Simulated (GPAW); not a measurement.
# Dielectric function and optical constants of RbCl

Aim: the dielectric function of RbCl, and the optical constants that follow from it. The cell comes from an older database entry, whose edges can differ from later determinations, mostly by under a per cent.

Program: GPAW 26.7.0. Level of theory: DFT, PBE, plane-wave PAW (GPAW data sets), scalar-relativistic, RPA, optical limit. Results are calculated unless marked as measured.

The database entry behind the starting cell differs from later determinations by our own check (about 0.5 % short), so it need not match the best structure at ambient conditions.

### Step 1. The starting structure

Symmetry: Fm-3m, No. 225, cubic system. The conventional cell has a = 6.548 Å, b = 6.548 Å, c = 6.548 Å, α = 90.00°, β = 90.00°, γ = 90.00°. Nearest to Rb lie 6 Cl at 3.27 Å. Nearest to Cl lie 6 Rb at 3.27 Å. Farther neighbours and most contacts between anions are not listed.

Coordinates:

```
Rb Cl
1.0
     0.00000    3.27400    3.27400
     3.27400    0.00000    3.27400
     3.27400    3.27400    0.00000
Rb Cl
1 1
Direct
  0.00000 0.00000 0.00000
  0.50000 0.50000 0.50000
```

### Step 2. Ground state

The self-consistent density comes first; it also tells whether there is a gap, which decides the occupations and the need for a Drude term.

This step: DFT, PBE, plane-wave PAW (GPAW data sets), scalar-relativistic, ground state (GPAW 26.7.0).

The input, gs.py:

```python
from ase import Atoms
from ase.dft.bandgap import bandgap
from gpaw import GPAW, PW, FermiDirac

atoms = Atoms(['Rb', 'Cl'],
              cell=[[0.000000000000, 3.274000000000, 3.274000000000],
                    [3.274000000000, 0.000000000000, 3.274000000000],
                    [3.274000000000, 3.274000000000, 0.000000000000]],
              scaled_positions=[[0.000000000000, 0.000000000000, 0.000000000000],
                                [0.500000000000, 0.500000000000, 0.500000000000]],
              pbc=[True, True, True])
atoms.calc = GPAW(mode=PW(500), xc='PBE', kpts={'size': (6, 6, 6), 'gamma': True},
                  occupations=FermiDirac(0.05), maxiter=150, txt='gs.txt')
print('energy (eV)', atoms.get_potential_energy())
print('Fermi level (eV)', atoms.calc.get_fermi_level())
print('valence electrons', atoms.calc.get_number_of_electrons())
print('gap (eV)', bandgap(atoms.calc, output=None)[0])
print('direct gap (eV)', bandgap(atoms.calc, direct=True, output=None)[0])
atoms.calc.write('gs.gpw')
```

On the command line:

```sh
> OMP_NUM_THREADS=1 python gs.py
```

Numbers of over 12 decimals in the logs are rounded to 6 here.

What it wrote:

```text
__  _  _
 | _ |_)|_||  |
 |__||  | ||/\| - 26.7.0

Versions:
  Python: 3.12.14
  ASE:    3.29.0
  Numpy:  2.5.5
  Scipy:  1.18.1
  Libxc:  7.0.0

Input parameters:
  mode=PW(ecut=500.0),
  kpts=MonkhorstPack(size=(6, 6, 6), gamma=True),
  maxiter=150,
  occupations=Occupations(name='fermi-dirac', width=0.05, fixmagmom=False),
  xc=XC(name='PBE')

Diagonalizing LCAO Hamiltonian
Converting LCAO to pw mode

                 Cl

       Rb

Atoms  # Å, Bohr magnetons
|   | symbol |        x |        y |        z |    initial magnetic moments |
| 0 |     Rb | 0.000000 | 0.000000 | 0.000000 | ( 0.0000,  0.0000,  0.0000) |
| 1 |     Cl | 3.274000 | 3.274000 | 3.274000 | ( 0.0000,  0.0000,  0.0000) |

Unit cell  # Å
| periodic |        x |        y |        z |  lengths |    angles |
|      yes | 0.000000 | 3.274000 | 3.274000 | 4.630135 | 60.000000 |
|      yes | 3.274000 | 0.000000 | 3.274000 | 4.630135 | 60.000000 |
|      yes | 3.274000 | 3.274000 | 0.000000 | 4.630135 | 60.000000 |

Number of symmetries: 48
Symmetry operations  # r_c * U_cc + t_c -> r_c
|    | kind |            matrix            |
|  0 |  σ   |  1, 0, 0,  1, 0,-1,  1,-1, 0 |
|  1 |  C2  |  1, 0, 0,  1,-1, 0,  1, 0,-1 |
|  2 |  E   |  1, 0, 0,  0, 1, 0,  0, 0, 1 |
|  3 |  σ   |  1, 0, 0,  0, 0, 1,  0, 1, 0 |
|  4 |  C4  |  1, 0,-1,  1, 0, 0,  1,-1, 0 |
|  5 |  S6  |  1, 0,-1,  1,-1, 0,  1, 0, 0 |
|  6 |  σ   |  1, 0,-1,  0, 1,-1,  0, 0,-1 |
|  7 |  C3  |  1, 0,-1,  0, 0,-1,  0, 1,-1 |
|  8 |  S6  |  1,-1, 0,  1, 0, 0,  1, 0,-1 |
|  9 |  C4  |  1,-1, 0,  1, 0,-1,  1, 0, 0 |
| 10 |  C3  |  1,-1, 0,  0,-1, 1,  0,-1, 0 |
| 11 |  σ   |  1,-1, 0,  0,-1, 0,  0,-1, 1 |
| 12 |  σ   |  0, 1, 0,  1, 0, 0,  0, 0, 1 |
| 13 |  C4  |  0, 1, 0,  0, 1,-1, -1, 1, 0 |
| 14 |  C3  |  0, 1, 0,  0, 0, 1,  1, 0, 0 |
| 15 |  S6  |  0, 1, 0, -1, 1, 0,  0, 1,-1 |
| 16 |  C2  |  0, 1,-1,  1, 0,-1,  0, 0,-1 |
| 17 |  σ   |  0, 1,-1,  0, 1, 0, -1, 1, 0 |
| 18 |  S4  |  0, 1,-1,  0, 0,-1,  1, 0,-1 |
| 19 |  C4  |  0, 1,-1, -1, 1, 0,  0, 1, 0 |
| 20 |  C3  |  0, 0, 1,  1, 0, 0,  0, 1, 0 |
| 21 |  σ   |  0, 0, 1,  0, 1, 0,  1, 0, 0 |
| 22 |  S6  |  0, 0, 1,  0,-1, 1, -1, 0, 1 |
| 23 |  C4  |  0, 0, 1, -1, 0, 1,  0,-1, 1 |
| 24 |  S4  |  0, 0,-1,  1, 0,-1,  0, 1,-1 |
| 25 |  C3  |  0, 0,-1,  0, 1,-1,  1, 0,-1 |
| 26 |  C2  |  0, 0,-1,  0,-1, 0, -1, 0, 0 |
| 27 |  S6  |  0, 0,-1, -1, 0, 0,  0,-1, 0 |
| 28 |  S4  |  0,-1, 1,  1,-1, 0,  0,-1, 0 |
| 29 |  C4  |  0,-1, 1,  0, 0, 1, -1, 0, 1 |
| 30 |  C2  |  0,-1, 1,  0,-1, 0,  1,-1, 0 |
| 31 |  σ   |  0,-1, 1, -1, 0, 1,  0, 0, 1 |
| 32 |  C3  |  0,-1, 0,  1,-1, 0,  0,-1, 1 |
| 33 |  S6  |  0,-1, 0,  0, 0,-1, -1, 0, 0 |
| 34 |  S4  |  0,-1, 0,  0,-1, 1,  1,-1, 0 |
| 35 |  C2  |  0,-1, 0, -1, 0, 0,  0, 0,-1 |
| 36 |  C2  | -1, 1, 0,  0, 1, 0,  0, 1,-1 |
| 37 |  S6  | -1, 1, 0,  0, 1,-1,  0, 1, 0 |
| 38 |  S4  | -1, 1, 0, -1, 0, 1, -1, 0, 0 |
| 39 |  C3  | -1, 1, 0, -1, 0, 0, -1, 0, 1 |
| 40 |  S6  | -1, 0, 1,  0, 0, 1,  0,-1, 1 |
| 41 |  C2  | -1, 0, 1,  0,-1, 1,  0, 0, 1 |
| 42 |  C3  | -1, 0, 1, -1, 1, 0, -1, 0, 0 |
| 43 |  S4  | -1, 0, 1, -1, 0, 0, -1, 1, 0 |
| 44 |  C2  | -1, 0, 0,  0, 0,-1,  0,-1, 0 |
| 45 |  i   | -1, 0, 0,  0,-1, 0,  0, 0,-1 |
| 46 |  σ   | -1, 0, 0, -1, 1, 0, -1, 0, 1 |
| 47 |  C2  | -1, 0, 0, -1, 0, 1, -1, 1, 0 |

BZ-sampling:
  Number of BZ points: 216
  Number of IBZ points: 16

  Monkhorst-Pack size: [6, 6, 6]
  Monkhorst-Pack shift: [0.083333, 0.083333, 0.083333]

K-points  # in reciprocal-cell coordinates
|     |                                coordinates |     weight |
|   0 | (  0.00000000,   0.00000000,   0.00000000) | 0.00462963 |
|   1 | (  0.16666667,   0.16666667,   0.00000000) | 0.02777778 |
|   2 | (  0.16666667,   0.16666667,   0.16666667) | 0.03703704 |
|   3 | (  0.33333333,   0.16666667,   0.16666667) | 0.05555556 |
|   4 | (  0.33333333,   0.33333333,  -0.33333333) | 0.05555556 |
|   5 | (  0.33333333,   0.33333333,   0.00000000) | 0.02777778 |
|   6 | (  0.33333333,   0.33333333,   0.16666667) | 0.11111111 |
|   7 | (  0.33333333,   0.33333333,   0.33333333) | 0.03703704 |
|   8 | (  0.50000000,   0.33333333,  -0.33333333) | 0.11111111 |
|   9 | (  0.50000000,   0.33333333,  -0.16666667) | 0.05555556 |
| ... |                                            |            |
|  15 | (  0.50000000,   0.50000000,   0.50000000) | 0.01851852 |

Plane wave coefficients: 1807
Cutoff: 500.0 eV

Spin-components: 1 (collinear spins)
Bands:           9
Projectors:      10
Spin-degeneracy: 2
Datatype:        complex128

Parallelization:
  kpt:    1
  domain: 1
  band:   1

Density:
  Valence electrons: 16.0
  Components: 1
  Grid points: [24 24 24]
  Charge: 0.0  # |e|

Potential:
  Grid points: [24 24 24]

species:
  Rb:
    name:    Rubidium
    id:
    Z:       37.0
    valence: 9
    core:    28
    charge:  0.0  # [|e|]
    compensation charges:
      type: gauss
      rc: 0.38  # [Å]
      lmax: 2
    cutoffs:
      filter: 2.43  # [Å]
      core: 1.99  # [Å]
    projectors
    | kind |    occ | energy [eV] | rcut [Å] |
    |   4s |  2.000 |     -31.879 |    1.376 |
    |   5s |  1.000 |      -2.231 |    1.376 |
    |   4p |  6.000 |     -15.966 |    1.270 |
    |    p |        |      11.245 |    1.270 |
    |    d |        |       0.000 |    1.217 |

    Using partial waves for Rb as LCAO basis

  Cl:
    name:    Chlorine
    id:
    Z:       17.0
    valence: 7
    core:    10
    charge:  0.0  # [|e|]
    compensation charges:
      type: gauss
      rc: 0.25  # [Å]
      lmax: 2
    cutoffs:
      filter: 1.40  # [Å]
      core: 1.49  # [Å]
    projectors
    | kind |    occ | energy [eV] | rcut [Å] |
    |   3s |  2.000 |     -20.689 |    0.794 |
    |   3p |  5.000 |      -8.594 |    0.794 |
    |    s |        |       6.523 |    0.794 |
    |    p |        |      18.617 |    0.794 |
    |    d |        |       0.000 |    0.794 |

    Using partial waves for Cl as LCAO basis

Reference energy: -93658.301819  # eV

eigensolver:
  PPCG
  Converge bands: occupied
  niter=2

density mixing:
  MSR1-Mixer
  Pratt-step length: 0.05
  Maximum mixing coefficient: 0.75
  Old densities: 10
  SVD Regularization: 0.005
  Good broyden scale: 1.0
  Trust region scale: 1.0
  Backstep threshold: 4.0
  History deletion threshold: 6.0
  Fourier metric: weight=20.0, sigma=0.015

occupation numbers:
  Fermi-Dirac:
    width: 0.0500  # eV

poisson solver:
  ecut: 4000.0  # eV

xc functional:
  name: PBE with 2 nearest neighbor stencil

convergence criteria:
- Maximum [total energy] change in last 3 cyles: 0.0005 eV / valence electron
- Maximum integral of absolute [dens]ity change: 0.0001 electrons / valence electron
- Maximum integral of absolute [eigenst]ate change: 4e-08 eV^2 / valence electron
maximum number of iterations: 150

SCF iterations
|iter     |      energy | eigst |  dens |
|iter:   1||   -6.816120 | -0.94 |       |
|iter:   2||   -6.767611 | -2.70 | -1.25 |
|iter:   3||   -6.590613 | -1.51 | -1.28 |
|iter:   4||   -6.598649 | -3.12 | -1.71 |
|iter:   5||   -6.601923 | -3.93 | -2.10 |
|iter:   6||   -6.602069c| -5.23 | -2.95 |
|iter:   7||   -6.602088c| -6.17 | -3.41 |
|iter:   8||   -6.602089c| -7.21 | -4.20c|
|iter:   9||   -6.602089c| -7.69c| -5.04c|

Converged in 9 steps
SCF loop duration: 4.368 s (0.485 s/step)
Energy contributions relative to reference atoms: (reference = -93658.301819)

Energy contributions:
  Kinetic:           9.298934
  Coulomb:          -8.665311
  Zero:             -0.035058
  External:          0.000000
  Xc:               -7.200653
  Entropy:           0.000000
  Spinorbit:         0.000000
  ----------------------------
  Free energy:      -6.602089
  Extrapolated:     -6.602089

dipole moment: (-25.069794, -25.069794, -25.069794)  # |e|*Ang

Fermi level: 1.754
Eigenvalues  # (at kpt = [0.000, 0.000, 0.000])
| band index |      eig [eV] | occ [0-2] |
|          0 |       -24.021 |     2.000 |
|          1 |       -12.151 |     2.000 |
|          2 |        -8.082 |     2.000 |
|          3 |        -8.082 |     2.000 |
|          4 |        -8.082 |     2.000 |
|          5 |        -0.142 |     2.000 |
|          6 |        -0.142 |     2.000 |
|          7 |        -0.142 |     2.000 |
|          8 |         4.908 |     0.000 |

Gap: 5.050 eV
Transition (v -> c):
  (s=0, k=0, n=7, [0.00, 0.00, 0.00]) -> (s=0, k=0, n=8, [0.00, 0.00, 0.00])
No difference between direct/indirect transitions

--- standard output ---
energy (eV) -6.602089
Fermi level (eV) 1.753637
valence electrons 16.0
gap (eV) 5.050317
direct gap (eV) 5.050317
```

Wall time 5.8 s (1 thread of Arm Neoverse V1, shared host); peak memory 0.14 GiB.

Read-outs, printed or worked out from the files:

| Item | Value |
| --- | --- |
| energy | -6.602 eV |
| Fermi energy | 1.754 eV |
| gap on the k-mesh | 5.050 eV |
| direct gap on the mesh | 5.050 eV |
| electrons | 16 |

There is a gap, 5.05 eV on this mesh (points off the mesh can give less), so no carriers' term is needed.

### Step 3. Bands for the response

At the fixed density, many empty bands are solved on the mesh of the response, since the spectrum sums over them.

This step: DFT, PBE, plane-wave PAW (GPAW data sets), scalar-relativistic, bands at fixed density (GPAW 26.7.0).

The input, nscf.py:

```python
from ase.dft.bandgap import bandgap
from gpaw import GPAW, FermiDirac

calc = GPAW('gs.gpw').fixed_density(kpts={'size': (9, 9, 9), 'gamma': True}, nbands=47, convergence={'bands': 41},
                                    occupations=FermiDirac(0.001), txt='nscf.txt')
print('gap (eV)', bandgap(calc, output=None)[0])
print('direct gap (eV)', bandgap(calc, direct=True, output=None)[0])
print('top band over the Fermi level (eV)', min(calc.get_eigenvalues(kpt=k)[40] for k in range(len(calc.get_ibz_k_points()))) - calc.get_fermi_level())
calc.write('full.gpw', mode='all')
```

On the command line:

```sh
> OMP_NUM_THREADS=1 python nscf.py
```

What it wrote:

```text
Diagonalizing LCAO Hamiltonian
Converting LCAO to pw mode
convergence criteria:
- Maximum integral of absolute [eigenst]ate change: 4e-08 eV^2 / valence electron
maximum number of iterations: 150

SCF iterations
|iter     |      energy | eigst |  dens |
|iter:   1||             | +3.77 |       |
|iter:   2||             | +2.43 |       |
|iter:   3||             | +1.38 |       |
|iter:   4||             | +0.26 |       |
|iter:   5||             | -0.86 |       |
|iter:   6||             | -1.86 |       |
|iter:   7||             | -2.84 |       |
|iter:   8||             | -3.68 |       |
|iter:   9||             | -4.48 |       |
|iter:  10||             | -5.05 |       |
|iter:  11||             | -5.60 |       |
|iter:  12||             | -6.11 |       |
|iter:  13||             | -6.64 |       |
|iter:  14||             | -7.12 |       |
|iter:  15||             | -7.54c|       |
SCF steps: 15
  __  _  _
 | _ |_)|_||  |
 |__||  | ||/\| - 26.7.0

Versions:
  Python: 3.12.14
  ASE:    3.29.0
  Numpy:  2.5.5
  Scipy:  1.18.1
  Libxc:  7.0.0

Input parameters:
  mode=PW(ecut=500.0),
  convergence={'bands': 41},
  gpts=array([24, 24, 24]),
  kpts=MonkhorstPack(size=(9, 9, 9), gamma=True),
  maxiter=150,
  nbands=47,
  occupations=Occupations(name='fermi-dirac', width=0.001, fixmagmom=False),
  parallel={},
  xc=XC(name='PBE')

--- standard output ---
gap (eV) 5.050317
direct gap (eV) 5.050317
top band over the Fermi level (eV) 30.259750
```

Elapsed: 72 s, on 1 thread; peak memory 0.2 GiB.

[end of part 1 of 2]

[Machine, clock and banner lines and Python warnings are left out of the logs.]

[Logs are printed without paths, hosts, clocks, repeated set-up lines and the standing remarks that a program may print on its own settings, such as how far it seeks lower states.]

[Hosts, paths, dates, database ids (printed as entryN), source tags and the programs' standing remarks are cut or masked in the printed files.]
